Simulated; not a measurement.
## Where V_H (site 1) puts its levels in the gap of BeH2 (Ibam)

Charge states of V_H (site 1) in BeH2 (Ibam), set against the band edges. Model: a cell of 72 host atoms with 1 H taken out.

Program: an electronic-structure code. Level of theory: place-levels on PBEsol runs: charge-transition levels and formation energies with image-charge correction and potential alignment at the atomic sites. Results are calculated unless marked as measured.

Report form: the programs' logs are mostly left out.

### 1. Set-up

The cell holds 71 atoms: 24 Be and 47 H. Cell: a = 11.555 Å, b = 8.530 Å, c = 9.625 Å, α = 78.8°, β = 46.4°, γ = 54.8°. It derives from BeH2 (space group Ibam). Nearest the centre at fractional (0.751, 0.403, 0.338): Be12 at 1.43 Å, Be4 at 1.44 Å, H32 at 2.13 Å, H39 at 2.32 Å, H52 at 2.33 Å, H48 at 2.38 Å, H68 at 2.41 Å, H60 at 2.48 Å.

Known beforehand: the electronic dielectric constant, (3.63, 3.74, 3.59), and the static one, (4.37, 5.16, 5.26), from a response run on this crystal (DFPT, PBEsol) at that run's own cell.

The cell's shortest repeat is 8.0 Å.

### 2. What was run first

Levels follow from differences of total energies between charge states, each relaxed by itself.

Each atom starts 0.05 Å or so off its site in a random direction. Forces are taken at one point at (¼, ¼, ¼). The cell holds 1 electron more than the neutral one, with a uniform background that keeps it neutral on the whole.

The sampling was tested on the host first: at the k-points planned (1x1x1 shifted 0.25 0.25 0.25) its energy lies 0.000 eV an atom from the dense-mesh value, under the bound of 0.02 eV set for this test; that bounds the host's error, not the defect's.

One of the inputs; charge, spin and start change from state to state.

File qm1.relax/input.yaml:

```yaml
crystal:
  lattice:
    - [0.0, 8.75735955, 7.53777216]
    - [3.99332615, 0.0, 7.53777216]
    - [3.99332615, 8.75735955, 0.0]
  atoms:
    - { symbol: Be, position: [0.125, 0.625, 0.375] }
    - { symbol: Be, position: [0.375, 0.875, 0.625] }
    - { symbol: Be, position: [0.625, 0.125, 0.875] }
[... 1 atom line left out ...]
    - { symbol: Be, position: [0.125, 0.625, 0.875] }
[... 2 atom lines left out ...]
    - { symbol: Be, position: [0.875, 0.375, 0.625] }
[... 4 atom lines left out ...]
    - { symbol: Be, position: [0.14340939, 0.35659061, 0.02468412] }
    - { symbol: Be, position: [0.39340939, 0.60659061, 0.27468412] }
[... 5 atom lines left out ...]
    - { symbol: Be, position: [0.85659061, 0.64340939, 0.97531588] }
[... 3 atom lines left out ...]
    - { symbol: Be, position: [0.97531588, 0.52468412, 0.35659061] }
[... 8 atom lines left out ...]
    - { symbol: H, position: [0.24854513, 0.59745951, 0.66190418] }
[... 2 atom lines left out ...]
    - { symbol: H, position: [0.99854513, 0.34745951, 0.41190418] }
    - { symbol: H, position: [0.09745951, 0.74854513, 0.99209117] }
[... 2 atom lines left out ...]
    - { symbol: H, position: [0.84745951, 0.49854513, 0.74209117] }
[... 4 atom lines left out ...]
    - { symbol: H, position: [0.21069034, 0.28930966, 0.46958051] }
[... 1 atom line left out ...]
    - { symbol: H, position: [0.71069034, 0.78930966, 0.96958051] }
[... 1 atom line left out ...]
    - { symbol: H, position: [0.03041949, 0.46958051, 0.78930966] }
[... 3 atom lines left out ...]
    - { symbol: H, position: [0.03930966, 0.96069034, 0.78041949] }
[... 2 atom lines left out ...]
    - { symbol: H, position: [0.78930966, 0.71069034, 0.53041949] }
[... 2 atom lines left out ...]
    - { symbol: H, position: [0.65254049, 0.00145487, 0.75790883] }
[... 1 atom line left out ...]
    - { symbol: H, position: [0.00145487, 0.65254049, 0.58809582] }
[... 7 atom lines left out ...]
    - { symbol: H, position: [0.08809582, 0.25790883, 0.00145487] }
[... 1 atom line left out ...]
    - { symbol: H, position: [0.58809582, 0.75790883, 0.50145487] }
    - { symbol: H, position: [0.83809582, 0.00790883, 0.75145487] }
  supercell: [1, 1, 1]
  defects: [{ vacancy: 63 }]
total_charge: -1
basis:
  ecutwfc: 420
  xc_grid: 2
hamiltonian:
  xc: pbesol
kpoints:
  mp_grid: { grid: [1, 1, 1], shift: [0.25, 0.25, 0.25] }
scf:
  occupations: { method: fixed }
  max_iter: 100
output:
  forces: true
  charged_corrections: { epsilon: [3.63, 3.74, 3.59], static_epsilon: [4.37, 5.16, 5.26] }
relax:
  f_tol: 0.02
  max_steps: 80
  random_displacement: { amplitude: 0.05, seed: 8479 }
checkpoint:
  write: "../qm1.relax.run"
  compress: false
  write_wavefunctions: true
  write_every: 100000
```

Command:

```sh
$ dft run input.yaml --threads 4 --pin off --max-ram 7536MiB --backend cpu --events-out ev --progress --plain --runs-dir out
```

Defect states can disperse in a cell of this size, so the energy is taken again at a 2×2×2 shifted mesh, on the relaxed structure.

The run of this state that the levels use, under PBEsol:

File qm1.point/input.yaml:

```yaml
crystal:
  checkpoint: "../qm1.relax.run"
  host: checkpoint
total_charge: -1
basis:
  ecutwfc: 420
  xc_grid: 2
hamiltonian:
  xc: pbesol
kpoints:
  mp_grid: { grid: [2, 2, 2], shift: [0.5, 0.5, 0.5] }
scf:
  occupations: { method: fermi_dirac, width: 0.01 }
  max_iter: 100
output:
  forces: true
  eigenvalues: true
  charged_corrections:
    epsilon: [3.63, 3.74, 3.59]
    static_epsilon: [4.37, 5.16, 5.26]
    defect_position: [0.751455, 0.40254, 0.338096]
  eigenstates: { localisation: true }
  populations: true
  band_densities: [{ bands: [v1, v1] }, { bands: [c1, c1] }]
  write_density: true
  write_potential: true
  volumetric_format: npy
  elf: true
checkpoint:
  read: "../qm1.relax.run"
  write: "../qm1.point.run"
  compress: false
  write_wavefunctions: false
  write_every: 100000
```

Relaxations under PBEsol at one point at (¼, ¼, ¼); times on 4 threads of Intel Xeon 6975P-C (Granite Rapids), shared host:

```
charge  moment (μB)  occupations    outcome  steps  largest displacement against the far atoms (Å)  time
    −1            0        fixed  converged      8                                            0.46  16 s
     0            1        fixed  converged      5                                            0.23  21 s
    +1            0        fixed  converged     10                                            0.92  20 s
```

Single points under PBEsol at a 2×2×2 shifted mesh; times on 4 threads of Intel Xeon 6975P-C (Granite Rapids), shared host:

```
charge  moment (μB)  occupations    outcome  time
    −1            0  fermi-dirac  converged  11 s
     0            1  fermi-dirac  converged  25 s
    +1            0  fermi-dirac  converged  10 s
```

Distances (Å) from the ideal centre to the nearest atoms after relaxation with PBEsol:

```
charge  moment (μB)       1.       2.      3.       4.      5.      6.
    −1            0  Be 1.27  Be 1.42  H 2.02   H 2.05  H 2.43  H 2.44
     0            1  Be 1.43  Be 1.49  H 2.09   H 2.16  H 2.34  H 2.37
    +1            0   H 2.17  Be 2.28  H 2.30  Be 2.32  H 2.32  H 2.37
```

### 3. Levels against the band edges, PBEsol

A charged cell interacts with its images and the background, and its potential has another zero than the host's. place-levels removes the first by a point-charge model, screened by the static dielectric constant since the ions have relaxed around the charge, and the second by comparing potentials at atoms far from the defect.

The host is a run of the defect-free crystal in the same cutoffs, grids and k-points, so that basis and sampling errors cancel in part in the differences. Its band edges come from a run of the primitive cell that searches the zone for them. Chemical potentials are energies per atom of H (H2 molecule), run with the same functional and cutoff.

File levels.point.yaml:

```yaml
host:
  run: host.point.run
  levels_from: { run: edges.point.run }
states: [qm1.point.run, q0_M1.point.run, qp1.point.run]
geometry_from:
  qm1.point.run: qm1.relax.run
  q0_M1.point.run: q0_M1.relax.run
  qp1.point.run: qp1.relax.run
  host.point.run: host.relax.run
chemical_potentials:
  H:
    energy: -15.609288
    dataset: "<sha256 of the dataset>"
epsilon: [3.63, 3.74, 3.59]
static_epsilon: [4.37, 5.16, 5.26]
vertical:
  - { from: qm1.point.run, to: qm1.point_neutral.run }
  - { from: qp1.point.run, to: qp1.point_neutral.run }
```

Command:

```sh
$ dft place-levels levels.point.yaml -- --threads 4 --pin off --max-ram 7536MiB
```

Run time: 0.32 s. Hardware: 4 threads of Intel Xeon 6975P-C (Granite Rapids), shared host.

Under PBEsol the gap is 4.83 eV, (+1/0) 3.22, (0/−1) 3.62 eV.

Levels between the charges placed, in eV above the valence top:

```
        gap (eV)  (+1/0)  (0/−1)
PBEsol      4.83    3.22    3.62
```

Corrections by state:

```
charge  moment (μB)  image terms and alignment (eV)  band filling (eV)                               ε used  over the lowest of its charge, as the program ranks them, band filling apart (eV)
    +1          0.0                           0.234                  -  principal values (4.37, 5.16, 5.26)                                                                              0.000
     0          1.0                           0.000                  -                                    -                                                                              0.000
    −1          0.0                           0.476                  -  principal values (4.37, 5.16, 5.26)                                                                              0.000
```

The charged structures listed were also run neutral, and place-levels reads from each pair, by the potential or the spins, how wide the charge is by which they differ; that can be the carrier of either run.

```
charge  rms radius (Å)  spread where it is widest against the cell (Å)  wide from (Å)  reading
    +1             2.8                                            1.92           1.13     wide
    −1             1.4                                            0.96           1.13   narrow
```

The neutral runs of these pairs need not share the spin of the lowest neutral state, and very wide values only mean spread over the cell.

From the program's caveats on the states, each cut to its opening words:

- charge +1: it parts from the run at its places by a charge that spreads by about 1.9 Å along one vector (1.1 Å or more is wide), by its potential at epsilon [3.63, 3.74, [...]
- charge +1: its alignment with the host at atomic sites is doubtful: the mean over the far sites moves by +0.3126 eV from their farther parts to their nearer, more than [...]
- charge +1: its alignment with the host at atomic sites is doubtful: the bonds of the host's hydrogens, which are not read, differ in the charged cell from the host's by [...]
- charge +1: the far atoms show a dipole or second moment of the defect's charge, for which the correction takes or leaves out 0.627 eV: further moments aren't read, and [...]
- charge +1: its sublattices stand up to 0.0783 Å off the host's, which by the two runs' forces adds about -0.01 eV to its energy against the host's, and moves the band [...]
- charge +1: its displacements don't fall off away from the defect: farther atoms stand 0.048 Å off the host's places
- charge 0 (1 μB): its displacements don't fall off away from the defect: farther atoms stand 0.017 Å off the host's places
- charge −1: its alignment with the host at atomic sites is doubtful: the mean over the far sites moves by -0.1177 eV from their farther parts to their nearer, more than [...]
- charge −1: the far atoms show a dipole or second moment of the defect's charge, for which the correction takes or leaves out 0.536 eV: further moments aren't read, and [...]
- charge −1: its displacements don't fall off away from the defect: farther atoms stand 0.037 Å off the host's places

The host's formation energy from the elements is -0.062 eV per atom; it sets how far the chemical potentials can move.

Limit set by the element alone; other compounds of these elements are not counted. Chemical potentials from the elements' reference states: Be 0.00 eV, H -0.09 eV. Formation energy by charge state (Be-rich; gap 4.83 eV):

```
charge  at valence top (eV)  at conduction bottom (eV)  correction included (eV)
    +1                -1.51                       3.32                      0.23
     0                 1.71                       1.71                      0.00
    −1                 5.33                       0.50                      0.48
```

(Fermi level (eV), lowest formation energy (eV)): (0.00, -1.51), (0.44, -1.07), (0.88, -0.63), (1.32, -0.19), (1.75, 0.24), (2.19, 0.68), (2.63, 1.13), (3.07, 1.56), (3.51, 1.71), (3.95, 1.38), (4.39, 0.94), (4.83, 0.50)

Limit set by the element alone; other compounds of these elements are not counted. Chemical potentials from the elements' reference states: H 0.00 eV, Be -0.19 eV. Formation energy by charge state (H-rich; gap 4.83 eV):

```
charge  at valence top (eV)  at conduction bottom (eV)  correction included (eV)
    +1                -1.42                       3.41                      0.23
     0                 1.80                       1.80                      0.00
    −1                 5.42                       0.60                      0.48
```

(Fermi level (eV), lowest formation energy (eV)): (0.00, -1.42), (0.44, -0.98), (0.88, -0.54), (1.32, -0.10), (1.75, 0.34), (2.19, 0.78), (2.63, 1.22), (3.07, 1.66), (3.51, 1.80), (3.95, 1.47), (4.39, 1.03), (4.83, 0.60)

### 4. Effect of the sampling

The relaxations' own energies give the levels at their sampling, for comparison.

File levels.relax_mesh.yaml:

```yaml
host:
  run: host.relax.run
  levels_from: { run: edges.relax.run }
states: [qm1.relax.run, q0_M1.relax.run, qp1.relax.run]
chemical_potentials:
  H:
    energy: -15.609288
    dataset: "<sha256 of the dataset>"
```

Command:

```sh
$ dft place-levels levels.relax_mesh.yaml -- --threads 4 --pin off --max-ram 7536MiB
```

Run time: 0.12 s. Hardware: 4 threads.

Levels between neighbouring charges, in eV above the valence top:

```
                        gap (eV)  (+1/0)  (0/−1)
one point at (¼, ¼, ¼)      4.83    3.20    3.56
  a 2×2×2 shifted mesh      4.83    3.22    3.62
```

Going from one point at (¼, ¼, ¼) to a 2×2×2 shifted mesh moves the levels that carry no band-filling term by up to 0.06 eV and formation energies against the elements by up to 0.07 eV.

### 5. place-levels, r2SCAN

r2SCAN on the same structure is run to see how far the result rests on the functional, though not on the errors that semilocal functionals share; the sampling changes too, to one point at (¼, ¼, ¼), so differences hold both changes.

qm1.r2scan/input.yaml, as its differences from qm1.point/input.yaml of step 2:

```diff
@@ -5,8 +5,8 @@
 basis:
-  ecutwfc: 420
+  ecutwfc: 500
   xc_grid: 2
 hamiltonian:
-  xc: pbesol
+  xc: r2scan
 kpoints:
-  mp_grid: { grid: [2, 2, 2], shift: [0.5, 0.5, 0.5] }
+  mp_grid: { grid: [1, 1, 1], shift: [0.25, 0.25, 0.25] }
 scf:
@@ -27,6 +27,4 @@
   volumetric_format: npy
-  elf: true
 checkpoint:
-  read: "../qm1.relax.run"
-  write: "../qm1.point.run"
+  write: "../qm1.r2scan.run"
   compress: false
```

The job ended after 7.4 s (4 threads; peak memory 1.1 GiB; 27 s of CPU time).

File levels.r2scan.yaml:

```yaml
host:
  run: host.r2scan.run
  levels_from: { run: edges.r2scan.run }
states: [qm1.r2scan.run, q0_M1.r2scan.run, qp1.r2scan.run]
geometry_from:
  qm1.r2scan.run: qm1.relax.run
  q0_M1.r2scan.run: q0_M1.relax.run
  qp1.r2scan.run: qp1.relax.run
  host.r2scan.run: host.relax.run
chemical_potentials:
  H:
    energy: -15.945667
    dataset: "<sha256 of the dataset>"
```

Command:

```sh
$ dft place-levels levels.r2scan.yaml -- --threads 4 --pin off --max-ram 7536MiB
```

Elapsed: 0.27 s, on 4 threads.

Under r2SCAN the gap is 5.58 eV, (+1/0) 3.46, (0/−1) 4.20 eV.

### 6. The ladder

Levels between neighbouring charges, in eV above each run's own valence top:

```
                                        gap (eV)  (+1/0)  (0/−1)  CPU time a state at this stage (restarts are quicker than cold starts)
            PBEsol, 2×2×2 shifted mesh      4.83    3.22    3.62                                                                    56 s
r2SCAN on PBEsol structures, (¼, ¼, ¼)      5.58    3.46    4.20                                                                    54 s
```

### 7. Summary of results

| Property | Result |
| --- | --- |
| gap of the host | 4.83 eV (PBEsol) |
| level (plus 1/0) | 3.22 eV above the valence top |
| level (0/minus 1) | 3.62 eV above the valence top |
| lowest of the charges placed, just above the valence top (0.02 eV) | +1 |
| lowest of the charges placed, just below the conduction bottom (0.02 eV) | −1 |
| lowest formation energy at mid-gap of the charges run, Be-rich | 0.90 eV |
| lowest formation energy at mid-gap of the charges run, H-rich | 1.00 eV |

What this shows: Of the charges placed (−1, 0 and +1), the lowest changes at 3.22 eV (+1/0) and 3.62 eV (0/−1) above the valence top, in a gap of 4.83 eV. Charges above +1 and below −1 were not placed, so these runs say nothing of levels that involve them. States placed: +1 at 0 μB; 0 at 1 μB; −1 at 0 μB. Other spin states or structures, where not listed, weren't placed. Going from one point at (¼, ¼, ¼) to a 2×2×2 shifted mesh moves the levels that carry no band-filling term by up to 0.06 eV and formation energies against the elements by up to 0.07 eV. The program doubts the alignment of potentials for at least one state, a sign that the cell is small. Keep in mind: the images are only 8.0 Å apart; PBEsol makes the gap too small and tends to spread out bound carriers; force components of up to 0.17 eV/Å remain in a run at the final settings.

[Logs are printed without paths, hosts, clocks, repeated set-up lines and the standing remarks that a program may print on its own settings, such as how far it seeks lower states.]

[Hosts, paths, dates, database ids (printed as entryN), source tags and the programs' standing remarks are cut or masked in the printed files.]

[Where a table of states has a column of steps, it counts the stored structures, which are thinned; the runs took as many ionic steps or more.]

[A defect's name tells the site on which it was built; relaxed atoms can leave that site.]

[For some hosts the program warned that the k-mesh of the response run may be too coarse for force constants and the static dielectric constant; such warnings are not shown here.]
